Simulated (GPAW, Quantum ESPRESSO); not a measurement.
A computed Ti K-edge spectrum of one site in a crystal of Ag and Ti, with its zero at a photon energy of about 4948.3 eV (raw 4971.0 eV, less 22.7 eV of added terms; LDA puts this hole about 13 eV below PBE, itself good to a few eV). Method: Quantum ESPRESSO XSpectra, LDA, excited-electron core hole (neutral cell) in a small cell, dipole transitions, broadening that rises with energy.

Energy from the energy zero of the input (xe0, at the border of filled and empty states); intensity scaled to a mean of 1 over the first 20 eV:

| E (eV) | intensity |
| --- | --- |
| -2.0 | 0.05 |
| -1.0 | 0.09 |
| 0.0 | 0.34 |
| 1.0 | 0.38 |
| 2.0 | 0.47 |
| 3.0 | 0.51 |
| 4.0 | 0.60 |
| 5.0 | 0.55 |
| 6.0 | 0.58 |
| 7.0 | 0.73 |
| 8.0 | 0.89 |
| 9.0 | 1.06 |
| 10.0 | 1.20 |
| 11.0 | 1.32 |
| 12.0 | 1.39 |
| 13.0 | 1.41 |
| 14.0 | 1.37 |
| 15.0 | 1.33 |
| 16.0 | 1.32 |
| 17.0 | 1.34 |
| 18.0 | 1.37 |
| 19.0 | 1.36 |
| 20.0 | 1.31 |
| 21.0 | 1.26 |
| 22.0 | 1.22 |
| 23.0 | 1.19 |
| 24.0 | 1.16 |
| 25.0 | 1.13 |
| 26.0 | 1.12 |
| 27.0 | 1.11 |
| 28.0 | 1.12 |
| 29.0 | 1.13 |
| 30.0 | 1.15 |
| 31.0 | 1.17 |
| 32.0 | 1.21 |

**Question.** Which coordination does this site have?

A K edge sees empty p states. The weak features of the first eV are p character mixed into the empty d bands; the main 4p edge lies above them. It is atom 2 of TiAg (P4/mmm), with 8 Ag at 2.89 Å and 4 Ti at 2.90 Å (cuboctahedral, site symmetry 4/mmm). Its main maxima below 30 eV lie at 0.3 eV (0.43), 3.9 eV (0.60), 12.7 eV (1.41) and 18.2 eV (1.37), with a pre-edge feature at 3.9 eV. A near-edge spectrum doesn't fix the structure by itself; it is matched against candidates. Quadrupole 1s→3d transitions, which feed the pre-edge, are not in the dipole spectrum. The holes are only 5.8 Å apart, so the shape is probably not converged with cell size; no larger cell was run here. Lifetime broadening is put in by hand, and intensities beyond about 20 eV depend on it and on the partial waves. The structure is a published determination, not relaxed.

Wall times of the underlying runs (LDA, TiAg, cutoff 45 Ry), on shared hosts:

| program | run | atoms | k-mesh | core hole | hardware | wall time |
| --- | --- | --- | --- | --- | --- | --- |
| Quantum ESPRESSO's pw.x | SCF | 2 | 9×9×7 | – | 4 MPI ranks of Arm Neoverse V1 | 5 s |
| Quantum ESPRESSO's pw.x | SCF | 8 | 6×6×6 | XCH | 4 MPI ranks of Arm Neoverse V1 | 2 min |
| Quantum ESPRESSO's xspectra.x | a stored spectrum broadened anew | 8 | 6×6×6 | XCH | 1 thread of Arm Neoverse V1 | 5 s |

Each time is that of one step. Some steps read the files of earlier runs, which need not all be listed here.

[Hosts, paths, dates, database ids (printed as entryN), source tags and the programs' standing remarks are cut or masked in the printed files.]

[Lists of maxima count a maximum above −3 eV only where it reaches 4 % of the highest in the window and stands out from its surroundings by 2 % of it (1.5 % where it reaches 55 %); shoulders and weaker maxima are passed over, and of the rest the first, up to two pre-edge ones and the few strongest are named.]

[This study's Quantum ESPRESSO runs used version 7.5.]
